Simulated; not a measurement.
**Meshes and cutoff for the phonons of KF (Pm-3m)**

Wanted: convergence of the phonons of KF (Pm-3m) against cost.

Program: an electronic-structure code. Level of theory: DFT LDA, scalar-relativistic, plane waves, PAW; PAW set soft_1. Results are calculated unless marked as measured.

## 1. Set-up

Symmetry: Pm-3m, No. 221, cubic system. The conventional cell has a = 3.083 Å, b = 3.083 Å, c = 3.083 Å, α = 90.00°, β = 90.00°, γ = 90.00°. K has 8 F at 2.67 Å nearest. Nearest to F lie 8 K at 2.67 Å. Farther neighbours and most contacts between anions are not listed.

## 2. Tight relaxation

Phonons need a cell at rest on their own settings, so the relaxation is repeated with tight tolerances on forces and stress, using the mesh and the filling of the phonon run that follows.

input.yaml reads:

```yaml
crystal:
  lattice:
    - [3.0831865733, 0.0, 0.0]
    - [0.0, 3.0831865733, 0.0]
    - [0.0, 0.0, 3.0831865733]
  atoms:
    - { symbol: K, position: [0.0, 0.0, 0.0] }
    - { symbol: F, position: [0.5, 0.5, 0.5] }
kpoints:
  mp_grid: { grid: [8, 8, 8] }
hamiltonian:
  xc: lda
  pseudopotentials: { kind: paw, paw: { folder: soft_1 }, xc_functional: pbe }
scf:
  occupations: { method: fixed }
output:
  forces: true
  stress: true
  eigenvalues: true
  write_density: true
  write_potential: true
  elf: true
  volumetric_format: npy
relax:
  adjacent_minimum: "off"
  f_tol: 0.001
  max_steps: 60
  cell: { stress_tol: 0.01 }
```

Started as:

```console
> dft run input.yaml --threads 4 --pin off --max-ram 10240MiB --backend cpu --events-out ev --progress --plain --runs-dir out
```

Numbers of over 12 decimals in the logs are rounded to 6 here.

The program printed:

```text
Engine: dft, aarch64-unknown-linux-gnu
Pseudopotentials: kind: paw
Pseudopotential: K, paw, valence charge 9, recommended cutoff 420 eV (normal), soft_1/K.paw
Pseudopotential: F, paw, valence charge 7, recommended cutoff 420 eV (normal), soft_1/F.paw
Functional definition: SPW92
  exchange = slater_x
  correlation = pw_c
Crystal: 2 atoms, lattice volume = 29.309 Å³
[...]
--- Relaxed structure (1 steps of the walk, 1 accepted, 1 SCFs on fresh bases) ---
  F+E_penalty+E_count = -2292.67955112 eV   max|allowed force component| = 5.206e-29 eV/Å   (the final SCF, on the basis selected at the relaxed cell)
  cell:  # Å, volume = 29.3089 Å³
    - [3.0831865733, 0.0, 0.0]
    - [0.0, 3.0831865733, 0.0]
    - [0.0, 0.0, 3.0831865733]
  atoms:
    - { symbol: K, position: [0.0, 0.0, 0.0] }
    - { symbol: F, position: [0.500000, 0.500000, 0.500000] }
[key lines of the parts left out:]
SCF converged after 7 iterations
Free energy (F): -2292.679551 eV
Fermi energy:    3.632213 eV
P = ⅓ Tr σ = -0.0002 GPa (-0.002 kbar)
```

Run time: 0.6 s. Hardware: 4 threads of Arm Neoverse V2, shared host; peak memory 0.33 GiB; 1.9 s of CPU time.

Little changed from the start: no atom moved by 0.005 Å and no cell edge by 0.1 %.

Numbers from this step:

* pressure: -2.47e-4 GPa
* gap on the k-mesh: 7.220 eV
* volume per atom: 14.65 Å³
* direct gap on mesh: 7.222 eV

ELF in the ac plane at fractional y = 0.000, with atoms of K within 0.2 Å of it. It is the smooth field of the valence electrons, not physical close to the nuclei.

Ten even steps from '_' (0.01) to '@' (0.88):
```
##%%@@@@@@%%--______--%%@@@@@@%%
@@@@@@@@@@##::______::##@@@@@@@@
@@@@@@@@%%==..______..==%%@@@@@@
@@@@@@%%++..__________..++%%@@@@
%%%%##==..______________..==##%%
==--::..__________________..::--
________________________________
________________________________
________________________________
==--::..__________________..::--
%%%%##==..______________..==##%%
@@@@@@%%++..__________..++%%@@@@
@@@@@@@@%%==..______..==%%@@@@@@
@@@@@@@@@@##::______::##@@@@@@@@
##%%@@@@@@%%--______--%%@@@@@@%%
++##@@@@@@%%==______==%%@@@@@@##
```
Columns run along a (3.1 Å), rows up along c (3.1 Å). Atoms in or near the plane, at fractional coordinates: K at (0.00, 0.00).

Electrostatic potential energy in the ac plane at fractional y = 0.000, with atoms of K within 0.2 Å of it. With pseudopotentials it is smooth inside the atoms' cores, unlike the true potential.

Ten even steps from '_' (-42 eV) to '@' (11 eV):
```
______::++##%%@@@@@@%%##++::____
____..--**%%@@@@@@@@@@%%**--..__
::::--++##%%@@@@@@@@@@%%##++--::
++++**##%%@@@@@@@@@@@@@@%%##**++
####%%%%@@@@@@@@@@@@@@@@@@%%%%##
%%%%@@@@@@@@@@@@@@@@@@@@@@@@@@%%
@@@@@@@@@@@@@@@@@@@@@@@@@@@@@@@@
@@@@@@@@@@@@@@@@@@@@@@@@@@@@@@@@
@@@@@@@@@@@@@@@@@@@@@@@@@@@@@@@@
%%%%@@@@@@@@@@@@@@@@@@@@@@@@@@%%
####%%%%@@@@@@@@@@@@@@@@@@%%%%##
++++**##%%@@@@@@@@@@@@@@%%##**++
::::--++##%%@@@@@@@@@@%%##++--::
____..--**%%@@@@@@@@@@%%**--..__
______::++##%%@@@@@@%%##++::____
______::++##%%@@@@@@%%##++::____
```
Columns run along a (3.1 Å; values clipped at the 3rd and 97th percentile), rows up along c (3.1 Å). Atoms in or near the plane, at fractional coordinates: K at (0.00, 0.00).

Valence density in the ac plane at fractional y = 0.000, with atoms of K within 0.2 Å of it. It is the smooth field of the valence electrons, not physical close to the nuclei.

Ten even steps from '_' (0.0 e/Å³) to '@' (4.3 e/Å³):
```
@@@@%%++::..__________..::++%%@@
@@%%**==..______________..==**%%
**++==::..______________..::==++
::::....__________________....::
....__________________________..
________________________________
________________________________
________________________________
________________________________
________________________________
....__________________________..
::::....__________________....::
**++==::..______________..::==++
@@%%**==..______________..==**%%
@@@@%%++::..__________..::++%%@@
@@@@@@**::..__________..::**@@@@
```
Columns run along a (3.1 Å), rows up along c (3.1 Å). Atoms in or near the plane, at fractional coordinates: K at (0.00, 0.00).

The forces vanish by symmetry and the pressure is 0.000 GPa, within the tolerances set. The cell now holds 14.65 Å³/atom.

## 3. Response at finite wavevector

Stability and thermal properties need the whole zone. Linear response on a 4×4×4 q mesh gives force constants as far as a supercell of that size would, and the tensors from the zone-centre run are typed in so that the long-range dipole term is interpolated apart.

input.yaml, the sections that differ from step 2:

```yaml
output:
  eigenvalues: true
phonons:
  method: dfpt
  qmesh: [4, 4, 4]
  temperatures: { t_max: 1000, t_step: 50 }
  qpath:
    path:
      - [[0.0, 0.0, 0.0], [0.0, 0.5, 0.0], [0.5, 0.5, 0.0], [0.0, 0.0, 0.0], [0.5, 0.5, 0.5], [0.0, 0.5, 0.0]]
      - [[0.5, 0.5, 0.5], [0.5, 0.5, 0.0]]
    npoints: 10
  non_analytic_term:
    high_frequency_dielectric_tensor: [[2.312, 0.0, 0.0], [0.0, 2.312, 0.0], [0.0, 0.0, 2.312]]
    born_effective_charges:
      - { species: K, tensor: [[1.1926, 0.0, 0.0], [0.0, 1.1926, 0.0], [0.0, 0.0, 1.1926]] }
      - { species: F, tensor: [[-1.1926, 0.0, 0.0], [0.0, -1.1926, 0.0], [0.0, 0.0, -1.1926]] }
    source: "zone-centre run at this cell"
# crystal, kpoints, hamiltonian, scf: as in step 2
# relax: removed
```

The program printed:

```text
[...]
Crystal: 2 atoms, lattice volume = 29.309 Å³
Basis set: ecut = 420 eV, 587 PW (Γ), exchange–correlation on 48×48×48 points (8 copies of the dense FFT grid, shifted against one another)
Bands: 12, of which v1, the nominal top of the filled ones, is band 8 counted from 1 (7 counted from 0)
Symmetry: 48 space group operations
k-points: 35 of 512
[...]
SCF iter   1: F=—  HF=-2296.076326 eV  |F-HF|=—  |Δ(HF+E_count)|=         —  Δρ=2.35e-1  dr2=1.37e1  ethr=3.10e-3  ⟨swp⟩=4.7  Hψ=2395  notcnv=0  defer=26
[...]
SCF iter  10: F=-2292.679552 eV  HF=-2292.679552 eV  |F-HF|=1.82e-12  |Δ(HF+E_count)|=  4.76e-10  Δρ=8.76e-8  dr2=2.12e-12  ethr=1.00e-12  ⟨swp⟩=5.0  Hψ=2473  notcnv=0
SCF 1 converged in 10 iterations: F = -2292.679552 eV  dr2 = 2.12e-12
[...]
NSCF: frozen V_eff on 35 k-points
[...]
DFPT response loops at q = (0, 0, 0) (fractional): preconditioner auto → none (the input reference at scf.mixing.eps_inf says where Resta's filter doesn't serve); β = 0.50; Broyden in place of MSR1
[...]
SCF converged after 10 iterations
Free energy (F): -2292.679552 eV
[...]
Internal energy: -2292.679552 eV  (E = F + TS)
E sigma→0 (E₀):  -2292.679552 eV
Fermi energy:    3.632211 eV
[...]
--- Band table (eV; the first three rows and the last of 35) ---
  k-point 0: bands = [... 4 lower, -5.5549, 3.6307, 3.6307, 3.6307, 10.8527, 11.8911, 11.8911, 18.3350]
  k-point 1: bands = [... 4 lower, -5.5261, 3.3642, 3.5995, 3.5995, 11.3271, 12.0338, 12.3665, 18.0513]
  k-point 2: bands = [... 4 lower, -5.4555, 2.7935, 3.5214, 3.5214, 12.3997, 12.4164, 13.6533, 17.4697]
  k-point 34: bands = [... 4 lower, -6.4246, 2.2118, 2.2118, 2.2118, 14.7229, 14.7229, 14.7229, 20.2489]
--- Phonons (Γ-DFPT): 2 representative perturbations + reference (Σ response iterations 6) ---
  ASR residual: 6.587e-5 → 0.000e0 eV/Å²; symmetrization residual: 2.918e-7 eV/Å²
  ASR residual per site (eV/Å²): 7.42e-6 6.59e-5
  Γ frequencies (cm⁻¹): 0.00 0.00 0.00 180.81 180.81 180.81
--- Phonons (arbitrary-q DFPT): 10 irreducible q on the 4×4×4 mesh ---
  q = [0.0000, 0.0000, 0.0000] (star 1, of the zone-centre solve; hermiticity 3.80e-7, symmetrization 5.11e-13): -0.00 -0.00 0.00 180.81 180.81 180.81
  q = [0.0000, 0.0000, 0.2500] (star 6, 4 solved perturbations in 640 linear systems a pass and spin channel, the states on 200 of 512 k-point pairs; hermiticity 1.14e-7, symmetrization 1.35e-13): 56.95 56.95 151.42 170.14 170.14 324.30
[...]
q = [0.0000, 0.2500, -0.5000] (star 12, 6 solved perturbations on 200 of 512 k-point pairs; hermiticity 2.88e-7, symmetrization 1.33e-14): 78.02 147.07 150.75 193.72 214.53 261.05
[...]
sum rule: each row above includes the acoustic sum rule's correction from the zone centre's row sums; it moved no ω² by more than (0.97 cm⁻¹)²
  mesh force constants: q→R imaginary residual 7.49e-19; ASR residual 6.587e-5 → 0.000e0 eV/Å²; symmetrization residual 3.109e-15 eV/Å²
  interpolated dispersion: 63 rows × 6 modes
  density of states and harmonic sums: on the 20×20×20 q-mesh, interpolated from the force constants of a 4×4×4 supercell (with the dipole–dipole term of supplied tensors)
  largest difference from the sums on the solved wave vectors: F 7.80e-3 eV, S 1.18e-5 and C_V 3.99e-6 eV/K
  zero-point energy: 0.065312 eV/cell   skipped modes (ω ≤ 0): 3   left out of the sums: 6.25e-5 of the cell's modes: C_V's classical limit lies that fraction below 3 k_B per atom; for a crystal, a wire or a layer, F and S can be off by more, and a phonons.interpolated_qmesh denser along its periods is the remedy for the sampling
```

The job ended after 32 s (4 threads; peak memory 0.63 GiB; 2.1 min of CPU time).

Numbers from this step:

* sum-rule residual before enforcement: 6.59e-5 eV/Å²
* lowest frequency on the path: 0 cm⁻¹
* point group: m-3m
* highest frequency on the path or at a solved wavevector: 336.9 cm⁻¹
* mean frequency: 175.6 cm⁻¹
* Debye temperature (second moment): 344 K
* logarithmic mean frequency: 164.2 cm⁻¹
* highest optical mode at the zone centre (no LO-TO term): 180.8 cm⁻¹
* lowest optical zone-centre mode: 180.8 cm⁻¹
* lowest mode on the q mesh (acoustic modes at Γ apart): 56.95 cm⁻¹
* zero-point energy per atom: 32.66 meV
* heat capacity at 300 K: 23.39 J/(mol atoms K)
* vibrational entropy at 300 K: 31.69 J/(mol atoms K)

Frequencies (cm⁻¹) solved at each irreducible wavevector; negative means imaginary. Frequencies by wavevector, by row:

| q in reciprocal lattice units | star | mode 1 | mode 2 | mode 3 | mode 4 | mode 5 | mode 6 |
| --- | --- | --- | --- | --- | --- | --- | --- |
| 0 0 0 | 1 | 0 | 0 | 0 | 180.8 | 180.8 | 180.8 |
| 0 0 0.25 | 6 | 57 | 57 | 151.4 | 170.1 | 170.1 | 324.3 |
| 0 0 -0.5 | 3 | 87 | 87 | 155.4 | 155.4 | 234.5 | 295.3 |
| 0 0.25 0.25 | 12 | 66.1 | 131.4 | 159.9 | 164.3 | 207.6 | 281.9 |
| 0 0.25 -0.5 | 12 | 78 | 147.1 | 150.8 | 193.7 | 214.5 | 261.1 |
| 0 -0.5 -0.5 | 3 | 67.9 | 138.2 | 182.8 | 182.8 | 231.1 | 231.1 |
| 0.25 0.25 0.25 | 8 | 134.2 | 134.2 | 164.1 | 202 | 202 | 250 |
| 0.25 0.25 -0.5 | 12 | 136.6 | 147.4 | 188.4 | 196.3 | 201.7 | 244 |
| 0.25 -0.5 -0.5 | 6 | 133.2 | 178.3 | 178.3 | 193.6 | 230 | 230 |
| -0.5 -0.5 -0.5 | 1 | 172.5 | 172.5 | 172.5 | 229.8 | 229.8 | 229.8 |

Interpolated from a 4×4×4 q mesh, with the LO-TO term (at Γ the limit along the path; where Γ stands inside the path, tables give the limit on arrival). Phonon branches along the path, in cm⁻¹:

| point | branch 1 | branch 2 | branch 3 | branch 4 | branch 5 | branch 6 |
| --- | --- | --- | --- | --- | --- | --- |
| Γ | 0 | 0 | 0 | 181 | 181 | 337 |
| halfway | 57 | 57 | 151 | 170 | 170 | 324 |
| X | 87 | 87 | 155 | 155 | 234 | 295 |
| halfway | 78 | 147 | 151 | 194 | 214 | 261 |
| M | 68 | 138 | 183 | 183 | 231 | 231 |
| halfway | 66 | 131 | 160 | 164 | 208 | 282 |
| Γ | 0 | 0 | 0 | 181 | 181 | 337 |
| halfway | 134 | 134 | 164 | 202 | 202 | 250 |
| R | 172 | 172 | 172 | 230 | 230 | 230 |
| halfway | 137 | 147 | 188 | 196 | 202 | 244 |
| X | 87 | 87 | 155 | 155 | 234 | 295 |
| jump to R | 172 | 172 | 172 | 230 | 230 | 230 |
| halfway | 133 | 178 | 178 | 194 | 230 | 230 |
| M | 68 | 138 | 183 | 183 | 231 | 231 |

The phonon branches as a text plot (rows in cm⁻¹):

```
    330 |****                   ****
    316 |    **                *    *
    302 |      **             *      **                  *
    288 |        **          *                         **
    274 |          *                   *              *
    260 |                  **                        *
    246 |           **    *             *           *
    232 |      ****   ****               **  *******   **********
    218 |          ***    ***              **    **   *    *
    204 |     *              **         ***        ***      *
    190 |          ********    **   ****           ***       *  *
    175 |*****    *  ** ** **  *****     **********  **   ******
    161 |    *****  *     *  **         *  **    ***   *** *  *
    147 |   *     ****   ****          * **        **       *  **
    133 |          *  ***    **         *           **       *
    119 |         *                  ***             **
    105 |                     **                      **      *
     91 |  *   ***             *    ***                ***     *
     77 |     *   ****   ****   *                               *
     63 | * **        ***    ** *   *
     49 |                      *   *
     35 |* *                    ** *
     21 | *                      *
      7 |*                        *
         Γ      X      M          Γ            R        X|R     M
```

Symmetry leaves 10 wavevectors to solve. The lowest mode among them, the acoustic zeros apart, lies at q = (0, 0, 0.25) and is real, 57.0 cm⁻¹.

## 4. Another q mesh, q mesh 2×2×2

The q mesh is changed to 2×2×2, to see how far the force constants must reach.

input.yaml: that of step 3 with these lines changed.

```diff
@@ -19,3 +19,3 @@
   method: dfpt
-  qmesh: [4, 4, 4]
+  qmesh: [2, 2, 2]
   temperatures: { t_max: 1000, t_step: 50 }
```

The program printed:

```text
[...]
Crystal: 2 atoms, lattice volume = 29.309 Å³
Basis set: ecut = 420 eV, 587 PW (Γ), exchange–correlation on 48×48×48 points (8 copies of the dense FFT grid, shifted against one another)
Bands: 12, of which v1, the nominal top of the filled ones, is band 8 counted from 1 (7 counted from 0)
Symmetry: 48 space group operations
k-points: 35 of 512
[...]
SCF iter   1: F=—  HF=-2296.076326 eV  |F-HF|=—  |Δ(HF+E_count)|=         —  Δρ=2.35e-1  dr2=1.37e1  ethr=3.10e-3  ⟨swp⟩=4.7  Hψ=2395  notcnv=0  defer=26
[...]
SCF iter  10: F=-2292.679552 eV  HF=-2292.679552 eV  |F-HF|=1.82e-12  |Δ(HF+E_count)|=  4.76e-10  Δρ=8.76e-8  dr2=2.12e-12  ethr=1.00e-12  ⟨swp⟩=5.0  Hψ=2473  notcnv=0
SCF 1 converged in 10 iterations: F = -2292.679552 eV  dr2 = 2.12e-12
[...]
SCF converged after 10 iterations
Free energy (F): -2292.679552 eV
[...]
Internal energy: -2292.679552 eV  (E = F + TS)
E sigma→0 (E₀):  -2292.679552 eV
Fermi energy:    3.632211 eV
[...]
--- Band table (eV; the first three rows and the last of 35) ---
  k-point 0: bands = [... 4 lower, -5.5549, 3.6307, 3.6307, 3.6307, 10.8527, 11.8911, 11.8911, 18.3350]
  k-point 1: bands = [... 4 lower, -5.5261, 3.3642, 3.5995, 3.5995, 11.3271, 12.0338, 12.3665, 18.0513]
  k-point 2: bands = [... 4 lower, -5.4555, 2.7935, 3.5214, 3.5214, 12.3997, 12.4164, 13.6533, 17.4697]
  k-point 34: bands = [... 4 lower, -6.4246, 2.2118, 2.2118, 2.2118, 14.7229, 14.7229, 14.7229, 20.2489]
[...]
ASR residual: 6.587e-5 → 0.000e0 eV/Å²; symmetrization residual: 2.918e-7 eV/Å²
  ASR residual per site (eV/Å²): 7.42e-6 6.59e-5
  Γ frequencies (cm⁻¹): 0.00 0.00 0.00 180.81 180.81 180.81
--- Phonons (arbitrary-q DFPT): 4 irreducible q on the 2×2×2 mesh ---
[...]
interpolated dispersion: 63 rows × 6 modes
[...]
```

The job ended after 6.8 s (4 threads; peak memory 0.49 GiB).

Numbers from this step:

```
mean frequency                                        : 174.9 cm⁻¹
lowest mode on the q mesh (acoustic modes at Γ apart) : 67.93 cm⁻¹
```

Frequencies (cm⁻¹) solved at each irreducible wavevector; negative means imaginary. Frequencies by wavevector, by row:

| q in reciprocal lattice units | star | mode 1 | mode 2 | mode 3 | mode 4 | mode 5 | mode 6 |
| --- | --- | --- | --- | --- | --- | --- | --- |
| 0 0 0 | 1 | 0 | 0 | 0 | 180.8 | 180.8 | 180.8 |
| 0 0 -0.5 | 3 | 87 | 87 | 155.4 | 155.4 | 234.5 | 295.3 |
| 0 -0.5 -0.5 | 3 | 67.9 | 138.2 | 182.8 | 182.8 | 231.1 | 231.1 |
| -0.5 -0.5 -0.5 | 1 | 172.5 | 172.5 | 172.5 | 229.8 | 229.8 | 229.8 |

Interpolated from a 2×2×2 q mesh, rough between the solved points, with the LO-TO term (at Γ the limit along the path; where Γ stands inside the path, tables give the limit on arrival). The phonon branches at the labelled points (cm⁻¹):

| point | branch 1 | branch 2 | branch 3 | branch 4 | branch 5 | branch 6 |
| --- | --- | --- | --- | --- | --- | --- |
| Γ | 0 | 0 | 0 | 181 | 181 | 337 |
| halfway | 56 | 56 | 150 | 170 | 170 | 325 |
| X | 87 | 87 | 155 | 155 | 234 | 295 |
| halfway | 78 | 147 | 150 | 195 | 213 | 260 |
| M | 68 | 138 | 183 | 183 | 231 | 231 |
| halfway | 66 | 129 | 160 | 162 | 211 | 282 |
| Γ | 0 | 0 | 0 | 181 | 181 | 337 |
| halfway | 129 | 129 | 166 | 200 | 200 | 253 |
| R | 172 | 172 | 172 | 230 | 230 | 230 |
| halfway | 135 | 146 | 184 | 191 | 208 | 244 |
| X | 87 | 87 | 155 | 155 | 234 | 295 |
| jump to R | 172 | 172 | 172 | 230 | 230 | 230 |
| halfway | 132 | 177 | 177 | 190 | 230 | 230 |
| M | 68 | 138 | 183 | 183 | 231 | 231 |

The phonon branches as a text plot (rows in cm⁻¹):

```
    330 |****                   ****
    316 |    **                *    *
    302 |      **             *      **                  *
    288 |        *           *                         **
    274 |         **                   *              *
    260 |                  **           *            *
    246 |           **    *                         *
    232 |      ****   ****               ***********   **********
    218 |          ***    ****             **    ***  *    *
    204 |     *     *         *         ***       ****      *
    190 |          * ******    ***  ****           ***       *
    175 |*****    *  ** ** **  *****     **********  **   *******
    161 |    *****  *     *  **         *  **    ***  **** *  *
    147 |   *     ****   ****          * **        **       *  **
    133 |          *  ***    **         *           **       *
    119 |         *                  **              **
    105 |                     **       *              **      *
     91 |  *   ***                   **                ***
     77 |     *   ****   ****  **   *                          **
     63 | * **        ***    ** *   *
     49 |                      *   *
     35 |* *                    ** *
     21 | *                      *
      7 |*                        *
         Γ      X      M          Γ            R        X|R     M
```

The mean frequency is 174.9 cm⁻¹, -0.7 cm⁻¹ against the base run.

On this path the spectrum ends at 337 cm⁻¹ (at Γ). No branch goes imaginary on this path.

(Part 1 of 4 ends here.)

[Logs are printed without paths, hosts, clocks, repeated set-up lines and the standing remarks that a program may print on its own settings, such as how far it seeks lower states.]

[Hosts, paths, dates, database ids (printed as entryN), source tags and the programs' standing remarks are cut or masked in the printed files.]
